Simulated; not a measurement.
# Charge state −1 of Br_F in KMgF3 (Pm-3m), part 2 of 2

Aim: the structure, spin and electronic states of Br_F in KMgF3 (Pm-3m) with charge −1. The model is a cell of 80 host atoms with 1 F taken out and 1 Br put in.

Plane-wave PAW DFT, PBE; relaxation and single points of a defect supercell at fixed charge in a uniform background.

So far: The starting structure; Relaxing the atoms, PBE.

## 3. Levels and charges at this geometry

Level of this step: plane-wave PAW DFT, PBE; single point of a charged defect supercell on the structure relaxed with PBE.

This run also reports how far each state near the gap is spread, and the spin density at the nuclei.

Input file qm1_M1.point/input.yaml:

```yaml
crystal:
  checkpoint: "../qm1_M1.relax.run"
  host: checkpoint
total_charge: -1
basis:
  ecutwfc: 420
  xc_grid: 2
hamiltonian:
  xc: pbe
kpoints:
  mp_grid: { grid: [1, 1, 1] }
magnetization:
  spin_polarized: true
  initial_magnetization: 1
  spin_locking: { lock_magnetization: hard }
scf:
  occupations: { method: fermi_dirac, width: 0.01 }
  max_iter: 80
output:
  forces: true
  eigenvalues: true
  charged_corrections:
    epsilon: 2.07
    static_epsilon: 7.24
    defect_position: [0.375, 0.625, 0.375]
  eigenstates: { localisation: true }
  populations: true
  efg: {}
  band_densities: [{ bands: [v1, v1] }, { bands: [c1, c1] }]
  write_density: true
  write_potential: true
  volumetric_format: npy
checkpoint:
  read: "../qm1_M1.relax.run"
  write: "../qm1_M1.point.run"
  compress: false
  write_wavefunctions: false
  write_every: 100000
```

Command:

```bash
$ dft run input.yaml --threads 4 --pin off --max-ram 6594MiB --backend cpu --events-out ev --progress --plain --runs-dir out
```

Numbers of over 12 decimals in the logs are rounded to 6 here.

What it wrote:

```text
[...]
crystal.checkpoint: the structure is that of <dir>, a `relax` run, at its step 5: its result, under pbe at a charge of -1 e; 80 atoms read, 0 with a starting moment; crystal.structure_sha256 for this input is
[...]
Crystal: 80 atoms, lattice volume = 1065.921 Å³
Basis set: ecut = 420 eV, 20827 PW (Γ), exchange–correlation on 160×160×160 points (8 copies of the dense FFT grid, shifted against one another)
Bands: 401, of which v1, the nominal top of the filled ones, is band 321 counted from 1 (320 counted from 0)
Symmetry: 1 space group operations
[...]
k-points: 1
[...]
Stability of the state it starts from, as read at its close in the collinear treatment: not read negative (Ritz values of 1 − χ₀K, real part plus size of imaginary part, from 1.0 to 1.5, by its mixing steps under no symmetry); [...]
Starting moments: Σ|m| = 1 μB on 80 of 80 sites; this step starts from the density that it was given
[...]
iter 1 solved again at ethr=3.58e-12 eV; its pass at ethr=3.10e-3 eV (dr2=2.29e-8 eV) is discarded
[...]
SCF iter   2: F=-96279.035841 eV  HF=-96279.035841 eV  |F-HF|=6.30e-9  |Δ(HF+E_count)|=   4.39e-9  Δρ=5.83e-7 (↑5.79e-7 ↓5.83e-7)  dr2=1.43e-8  dr2_m=6.15e-12  M=1.000 μB ∫|m|=1.014 μB  ethr=3.57e-12  ⟨swp⟩=6.0  Hψ=3759  notcnv=0
SCF 1 converged in 2 iterations: F = -96279.035841 eV  dr2 = 1.43e-8
[...]
SCF converged after 2 iterations
Magnetization: 1.0000 μB (321.0000 up, 320.0000 down)
Absolute magnetization: 1.0171 μB (∫|ρ↑−ρ↓|, with the PAW one-centre terms)
[...]
Per-site moments (μB) at R_I (Å): [(0.00472317, 1.136086), (0.00407147, 1.117752), (0.00304098, 0.786507), [... 77 left out ...]
Free energy (F): -96279.035841 eV
[...]
Internal energy: -96279.035841 eV  (E = F + TS)
E sigma→0 (E₀):  -96279.035841 eV
Fermi energy:    9.538457 (↑ 10.625419, ↓ 6.654661) eV
[...]
--- Forces (eV/Å), atoms counted from 1 ---
  atom   1  K     -0.00025995     0.00025045    -0.00029955
  atom   2  K      0.00005015     0.00028945    -0.00015581
  [... 19 atoms left out ...]
  atom  22  K     -0.00036711    -0.00016391    -0.00023892
  [... 1 atom left out ...]
  atom  24  Mg    -0.00033248    -0.00036424    -0.00018887
  [... 1 atom left out ...]
  atom  26  Br    -0.00116748    -0.00050544     0.00032099
  atom  27  F      0.00024678     0.00126478     0.00150461
  [... 2 atoms left out ...]
  atom  30  F      0.00176281     0.00079565     0.00012461
  atom  31  K     -0.00031005    -0.00001501     0.00017375
  [... 17 atoms left out ...]
  atom  49  F      0.00133732    -0.00083739    -0.00037921
  [... 11 atoms left out ...]
  atom  61  K     -0.00013746    -0.00022366     0.00017510
  [... 11 atoms left out ...]
  atom  73  Mg    -0.00032093     0.00064995     0.00004680
  [... 7 atoms left out ...]
  max |Σ_I F_I| component: 2.17e-5 eV/Å
--- PAW observables at the nuclei: V_zz in 10²¹ V/m², potentials from the cell's mean, atoms counted from 1 ---
  [... 2 lines on atoms farther from the defect left out ...]
  atom   2  K  V_zz =    -0.925910   η = 0.9339   by run symmetry: allowed
            electrostatic potential = -2065.521620 V   contact ρ = 34767.460792 e/Å³   contact ρ_s (e/Å³): all electrons +0.690427, valence +0.682841
  [... 38 lines on atoms farther from the defect left out ...]
  atom  22  K  V_zz =    -0.938858   η = 0.9339   by run symmetry: allowed
[...]
atom  24  Mg V_zz =    -0.825825   η = 0.0011   by run symmetry: allowed
[...]
atom  26  Br V_zz =    +8.894914   η = 0.0002   by run symmetry: allowed
[...]
atom  27  F  V_zz =    +5.270982   η = 0.1858   by run symmetry: allowed
[...]
atom  30  F  V_zz =    +5.266187   η = 0.1845   by run symmetry: allowed
[...]
atom  31  K  V_zz =    -0.937500   η = 0.9328   by run symmetry: allowed
[...]
atom  49  F  V_zz =    +5.266234   η = 0.1845   by run symmetry: allowed
[...]
atom  61  K  V_zz =    -0.926801   η = 0.9379   by run symmetry: allowed
[...]
atom  73  Mg V_zz =    -0.825029   η = 0.0008   by run symmetry: allowed
[...]
--- Charged-cell corrections in eV (Makov–Payne, q = -1.000 e, ε = 2.070 of the electrons, 7.240 with the ions) ---
[...]
E_corr1          = +0.983444  (monopole, q²α_M/2εL)
  F Makov-Payne    = n/a  (the rows are of the electrons' constant alone; dft place-levels tells what screens the charge)
[...]
--- Band table (eV) ---
[...]
--- Löwdin populations: 80 sites ---
  site symbol       q [e]    m [muB]
     0      K      8.2088     0.0330
     1      K      8.2237     0.0296
  [... 19 atoms left out ...]
    21      K      8.2238     0.0296
  [... 1 atom left out ...]
    23     Mg      8.3726     0.0099
  [... 1 atom left out ...]
    25     Br      7.6107     0.0104
    26      F      7.7806     0.0035
  [... 2 atoms left out ...]
    29      F      7.7806     0.0035
    30      K      8.2238     0.0296
  [... 17 atoms left out ...]
    48      F      7.7806     0.0035
  [... 11 atoms left out ...]
    60      K      8.2237     0.0296
  [... 11 atoms left out ...]
    72     Mg      8.3726     0.0099
  [... 7 atoms left out ...]
  spilling = 0.004345 (of n_electrons = 641.000000)
--- Band densities, each state counted as filled ---
  window                                       electrons  max residual (eV)  cut levels
  bands: [v1, v1]                    1.000000 + 1.000000             1.2e-5           0
  bands: [c1, c1]                    1.000000 + 1.000000             1.6e-5           0
```

The job ended after 25 s (4 threads of Arm Neoverse V2, shared host; peak memory 2.4 GiB; 97 s of CPU time).

States next to the filling edge at the first k-point, on the run's own zero (eigenstates.tsv). The participation number counts the atoms that a state is spread over, of 80; bands count from 0.

```csv
spin,band,energy (eV),occupation,participation,largest share on,share
down,314,2.492,1.00,12.3,F16,0.12
down,315,2.539,1.00,29.0,F27,0.05
down,316,2.559,1.00,28.1,F18,0.05
down,317,3.348,1.00,4.8,Br26,0.43
down,318,3.744,1.00,2.1,Br26,0.68
down,319,3.744,1.00,2.1,Br26,0.68
down,320,9.558,0.00,79.1,K11,0.01
down,321,11.770,0.00,37.4,F6,0.07
down,322,11.791,0.00,33.6,F35,0.08
down,323,11.791,0.00,33.7,F15,0.08
down,324,11.811,0.00,33.9,F5,0.08
up,315,2.534,1.00,29.0,F27,0.05
up,316,2.554,1.00,28.1,F18,0.05
up,317,3.344,1.00,4.8,Br26,0.43
up,318,3.740,1.00,2.1,Br26,0.68
up,319,3.740,1.00,2.1,Br26,0.68
up,320,9.519,1.00,79.0,K11,0.01
up,321,11.735,0.00,37.5,F6,0.07
up,322,11.753,0.00,33.5,F35,0.08
up,323,11.753,0.00,33.5,F15,0.08
up,324,11.774,0.00,33.9,F5,0.08
up,325,11.796,0.00,40.0,F36,0.06
```

Under PBE at the zone centre alone, the highest filled state is spin up, spread over 79 of 80 atoms, and the lowest empty one, 0.04 eV above it, is spin down, spread over 79 of 80 atoms.

Valence electrons by atom (Löwdin), nearest atoms first, with the excess over far atoms of the same element, which can also hold differences between inequivalent host sites (the log counts sites from 0):

```csv
atom,distance from the centre (Å),electrons,excess
Br26,0.01,7.611,-
Mg24,2.40,8.373,0.027
Mg73,2.40,8.373,0.027
K2,3.02,8.224,0.014
K61,3.02,8.224,0.014
K31,3.03,8.224,0.014
K22,3.03,8.224,0.014
F30,3.04,7.781,0.002
```

The atoms' spheres hold 0.22 of the 1 μB, none over 0.01 μB.

Isotropic hyperfine couplings from the contact spin densities (Fermi contact term with core polarisation, no dipolar part), the largest:

```csv
atom,isotope,distance from the centre (Å),contact spin density (e/Å³),A (MHz)
F5,19F,7.02,0.450,280.4
F75,19F,7.02,0.450,280.3
F35,19F,3.92,0.442,275.4
F15,19F,3.92,0.442,275.3
F65,19F,3.92,0.442,275.3
F45,19F,3.92,0.442,275.3
F50,19F,6.36,0.425,265.1
F59,19F,6.36,0.425,265.0
F17,19F,6.36,0.425,265.0
F58,19F,6.35,0.425,265.0
```

Valence density in the ac plane at fractional y = 0.625, through the centre, with atoms of K and Br and F within 0.45 Å of it. It is the smooth field of the valence electrons, not physical close to the nuclei.

Ten even steps from '_' (0 e/Å³) to '@' (10 e/Å³), each cell a mean:
```
________________________________________________________________
____..::..__________..--..__________..::..__________..--..______
____::%%@@--________::%%@@--________::##@@--________::%%@@--____
______--##==..________--##==..________--##++..________--##==..__
__________..______________..______________..______________..____
________________________________________________________________
____..__________________________________________________________
__..::--::__________..----..________..::::..________..--::______
____::----::__________++@@**..______::------..______::%%@@--____
____..::--::__________..--==..________::----..________--##==..__
__________________________________________..______________..____
________________________________________________________________
________________________________________________________________
____....____________..______________..----..________..--..______
____--##++..________..________________++@@**..______::%%@@--____
____..**%%--________________..________..--==..________--##++..__
________....______________________________________________..____
________________________________________________________________
________________________________________________________________
____..::..__________....____________......__________..--..______
____::----::________--##++..________..----::..______::%%@@--____
____..::----..______..**##--__________::----::________--##++..__
________....____________....____________..::..____________..____
________________________________________________________________
```
Columns run along a (11.5 Å), rows up along c (11.5 Å). Atoms in or near the plane, at fractional coordinates: K at (0.12, 0.12), Br at (0.37, 0.38), F at (0.11, 0.36), F at (0.36, 0.11), K at (0.11, 0.64), F at (0.37, 0.88), F at (0.12, 0.87), F at (0.39, 0.64), K at (0.64, 0.11), F at (0.88, 0.38), F at (0.64, 0.39), F at (0.88, 0.12), K at (0.63, 0.63), F at (0.87, 0.88) and more.

Electrostatic potential energy in the ac plane at fractional y = 0.625, through the centre, with atoms of K and Br and F within 0.45 Å of it. With pseudopotentials it is smooth inside the atoms' cores, unlike the true potential.

Values in eV, 13 rows by 16 columns, each cell a mean:
```
  7  -1   5   9   9   0   4   5   7  -1   5   8   9  -1   4   5
  8 -21 -29   6   8 -20 -29   5   8 -19 -30   5   8 -20 -29   5
  8   7  -2   6   6   5  -2   8   9   8  -2   6   6   5  -2   7
 -1 -11   2   9   8   3   7   9   4  -6   2   8   8   4   8   8
 -4 -36 -30   2   9 -13 -29   4   2 -30 -33  -2   8 -22 -22   7
  8  -5 -17   0   8   8  -5   5   8  -3 -22  -8   7   4 -13   5
  8   9   8   8   6   2   7   8   9   8   7   7   9   9   7   6
  5 -15  -1   9  -1 -38 -28   2   9 -13 -20   7   9 -18 -12   6
  9 -12 -24   8   6 -20 -38 -13   9   5 -16   1   6  -5 -23   5
  7   7   8   9   8   8   3   4   8   8   9   9   6   6   9   9
 -1 -21  -9   7   8  -5   6   9   4 -14 -10   6   9 -10  -1   9
  3 -26 -36  -5   8 -21 -25   8   6 -21 -39 -13   8 -12 -30   4
  9   4  -6   0   8   8   1   7   9   5  -9  -6   7   9   4   7
```
Columns run along a (11.5 Å; values clipped at the 3rd and 97th percentile), rows up along c (11.5 Å). Atoms in or near the plane, at fractional coordinates: K at (0.12, 0.12), Br at (0.37, 0.38), F at (0.11, 0.36), F at (0.36, 0.11), K at (0.11, 0.64), F at (0.37, 0.88), F at (0.12, 0.87), F at (0.39, 0.64), K at (0.64, 0.11), F at (0.88, 0.38), F at (0.64, 0.39), F at (0.88, 0.12), K at (0.63, 0.63), F at (0.87, 0.88) and more.

## 4. One more run at this charge

The first relaxation is repeated from another random start, with a change in its input.

Input file qm1_M1.try0/input.yaml:

```yaml
crystal:
  lattice:
    - [0.0, 4.05385588, 4.05385588]
    - [4.05385588, 0.0, 4.05385588]
    - [4.05385588, 4.05385588, 0.0]
  atoms:
    - { symbol: K, position: [0.25, 0.25, 0.25] }
    - { symbol: K, position: [0.75, 0.75, 0.75] }
    - { symbol: Mg, position: [0.0, 0.0, 0.0] }
    - { symbol: Mg, position: [0.5, 0.5, 0.5] }
    - { symbol: F, position: [0.25, 0.75, 0.25] }
    - { symbol: F, position: [0.75, 0.25, 0.75] }
    - { symbol: F, position: [0.25, 0.25, 0.75] }
    - { symbol: F, position: [0.75, 0.75, 0.25] }
    - { symbol: F, position: [0.25, 0.75, 0.75] }
    - { symbol: F, position: [0.75, 0.25, 0.25] }
  supercell: [2, 2, 2]
  defects: [{ substitution: { at: 25, symbol: Br } }]
total_charge: -1
basis:
  ecutwfc: 420
  xc_grid: 2
hamiltonian:
  xc: pbe
kpoints:
  mp_grid: { grid: [1, 1, 1] }
magnetization:
  spin_polarized: true
  initial_magnetization: 1
  spin_locking: { lock_magnetization: hard }
scf:
  occupations: { method: fixed }
  max_iter: 80
output:
  forces: true
  charged_corrections:
    epsilon: 2.07
    static_epsilon: 7.24
    defect_position: [0.375, 0.625, 0.375]
relax:
  f_tol: 0.1
  max_steps: 40
  random_displacement: { amplitude: 0.05, seed: 2343 }
```

What it wrote:

```text
[...]
Crystal: 80 atoms, lattice volume = 1065.921 Å³
Basis set: ecut = 420 eV, 20827 PW (Γ), exchange–correlation on 160×160×160 points (8 copies of the dense FFT grid, shifted against one another)
Bands: 401, of which v1, the nominal top of the filled ones, is band 321 counted from 1 (320 counted from 0)
Symmetry: 1 space group operations
k-points: 1
[...]
Starting moments: Σ|m| = 1 μB on 80 of 80 sites
[...]
SCF iter   1: F=—  HF=-96336.618635 eV  |F-HF|=—  |Δ(HF+E_count)|=         —  Δρ=7.20e-2 (↑7.20e-2 ↓7.19e-2)  dr2=1.85e2  dr2_m=9.51e-3  M=1.000 μB ∫|m|=1.001 μB  β_m=0.30  ethr=3.10e-3  ⟨swp⟩=7.0  Hψ=2635  notcnv=0  defer=152
[...]
SCF iter   9: F=-96275.373170 eV  HF=-96275.373172 eV  |F-HF|=2.76e-6  |Δ(HF+E_count)|=   1.38e-5  Δρ=1.30e-5 (↑1.30e-5 ↓1.30e-5)  dr2=4.34e-6  dr2_m=3.08e-10  M=1.000 μB ∫|m|=1.015 μB  ethr=3.44e-9  ⟨swp⟩=3.5  Hψ=1997  notcnv=0
SCF 1 converged in 9 iterations: F = -96275.373170 eV  dr2 = 4.34e-6
[...]
relax step   1: F+E_penalty+E_count = -96275.37316954 eV  Δ(F+E_penalty+E_count) = +0.000e0 eV  max|allowed force component| = 9.854e0 eV/Å  Δτ_max = 0.0000 Å  (9 SCF iters, dr2 threshold 1.00e-4 eV, accepted)
[...]
relax step   2: F+E_penalty+E_count = -96277.92864047 eV  Δ(F+E_penalty+E_count) = -2.555e0 eV  max|allowed force component| = 2.891e0 eV/Å  Δτ_max = 0.1953 Å  (6 SCF iters, dr2 threshold 1.00e-4 eV, accepted)
[...]
[... 11 atoms left out ...]
  atom  40  F      0.00474960     0.01532257    -0.00113295
  [... 8 atoms left out ...]
  atom  49  F     -0.00443132     0.01584898    -0.00147705
  [... 11 atoms left out ...]
  atom  61  K      0.00579894     0.00006672    -0.00875911
  [... 5 atoms left out ...]
  atom  67  F     -0.00289005     0.01534015     0.00282266
  [... 5 atoms left out ...]
  atom  73  Mg     0.00472173     0.01260213    -0.00071138
  [... 7 atoms left out ...]
  max |Σ_I F_I| component: 7.45e-6 eV/Å
--- Charged-cell corrections in eV (Makov–Payne, q = -1.000 e, ε = 7.240) ---
[...]
E_corr1          = +0.281178  (monopole, q²α_M/2εL)
[...]
--- Band table (eV) ---
[...]
--- Relaxed structure (4 steps of the walk, 4 accepted, 0 SCFs on fresh bases) ---
  F+E_penalty+E_count = -96279.03525362 eV   max|allowed force component| = 1.710e-2 eV/Å
  atoms:
    - { symbol: K, position: [0.121057, 0.131424, 0.121517] }
    - { symbol: K, position: [0.374624, 0.361094, 0.375225] }
[...]
- { symbol: F, position: [0.389596, 0.360257, 0.639549] }
[...]
- { symbol: K, position: [0.374793, 0.889019, 0.375100] }
    [... 1 atom left out ...]
    - { symbol: Mg, position: [0.227001, 0.772917, 0.227426] }
    [... 1 atom left out ...]
    - { symbol: Br, position: [0.375124, 0.625048, 0.374830] }
    [... 1 atom left out ...]
    - { symbol: F, position: [0.359921, 0.889978, 0.110428] }
[...]
- { symbol: F, position: [0.389341, 0.610442, 0.639753] }
[...]
- { symbol: F, position: [0.639852, 0.360465, 0.389714] }
    [... 11 atoms left out ...]
    - { symbol: K, position: [0.638943, 0.625104, 0.111070] }
    [... 5 atoms left out ...]
    - { symbol: F, position: [0.639556, 0.610486, 0.390014] }
    [... 5 atoms left out ...]
    - { symbol: Mg, position: [0.522654, 0.477309, 0.522834] }
    [... 7 atoms left out ...]
[key lines of the parts left out:]
SCF converged after 8 iterations
Magnetization: 1.0000 μB (321.0000 up, 320.0000 down)
Free energy (F): -96279.035254 eV
Fermi energy:    9.518675 (↑ 9.518675, ↓ 3.760487) eV
```

Elapsed: 82 s, on 4 threads; peak memory 2.5 GiB; 5.3 min of CPU time.

What was changed: loose forces. The energy moves by 0.6 meV alone, so this change doesn't matter here.

From the caveats of place-levels on the PBE run of this state at the zone centre alone, each cut to its opening words:

- charge −1 (1 μB): how wide its charge is, is not read beside other atoms or cores, and a band state would take no correction
- charge −1 (1 μB): its only k-point is the zone centre, where a defect's energies can be off by tenths of an eV or more
- charge −1 (1 μB): a band-filling correction moves a carrier to the host's band edge, which changes its energy by -0.213 eV
- charge −1 (1 μB): its displacements don't fall off away from the defect: farther atoms stand 0.063 Å off the host's places
- charge −1 (1 μB): flagged: stability check not made

## 5. What came out

```json
{
 "charge": "−1",
 "total moment": "1.00 μB, locked in the input",
 "energy gained in the first finished relaxation of this state as set up": "3.39 eV, from the randomly displaced start",
 "largest displacement from the ideal sites": "0.37 Å",
 "neighbours of Br26": "Mg 2.40, Mg 2.40, K 3.02, K 3.02, K 3.03, K 3.03, F 3.04, F 3.04, F 3.04, F 3.04, F 3.04, F 3.04, F 3.05, F 3.05 Å",
 "move of Br26 off its site": "0.01 Å",
 "highest filled state at the first k-point": "spin up, spread over 79 of 80 atoms",
 "lowest empty state at the first k-point": "0.04 eV above it, spin down, spread over 79 of 80 atoms"
}
```

In words: At charge −1 the cell relaxes by 3.39 eV from its start (a figure that depends in part on that start) in its first finished relaxation; after the last one (PBE) atoms stand up to 0.37 Å from the ideal sites; at the first k-point the highest filled state is spread over 79 of 80 atoms and the lowest empty one lies 0.04 eV above it. place-levels (PBE) holds charge −1 at 1 μB, and puts (0/−1) at 6.99 eV (with band filling) above the valence top, with a gap of 6.96 eV. The energy fell by 3.390 eV from the randomly displaced start; against the sites as typed, Mg24 ends farthest off, by 0.37 Å, once the mean shift is taken out. Under PBE at the zone centre alone, the place-levels run that reads this state adds a band-filling term of -0.21 eV, which it does where it finds carriers beyond a band edge of the host. Under PBE the spin or a carrier reads as spread out; as far as it is, those hyperfine couplings shrink as the cell grows and aren't those of a centre alone. Limits: sampling at the zone centre alone can move energies of charged and open-shell states by tenths of an eV or more in cells of this size; PBE makes the gap too small and tends to spread out bound carriers.

[Logs are printed without paths, hosts, clocks, repeated set-up lines and the standing remarks that a program may print on its own settings, such as how far it seeks lower states.]

[Hosts, paths, dates, database ids (printed as entryN), source tags and the programs' standing remarks are cut or masked in the printed files.]

[A defect's name tells the site on which it was built; relaxed atoms can leave that site.]

[For some hosts the program warned that the k-mesh of the response run may be too coarse for force constants and the static dielectric constant; such warnings are not shown here.]
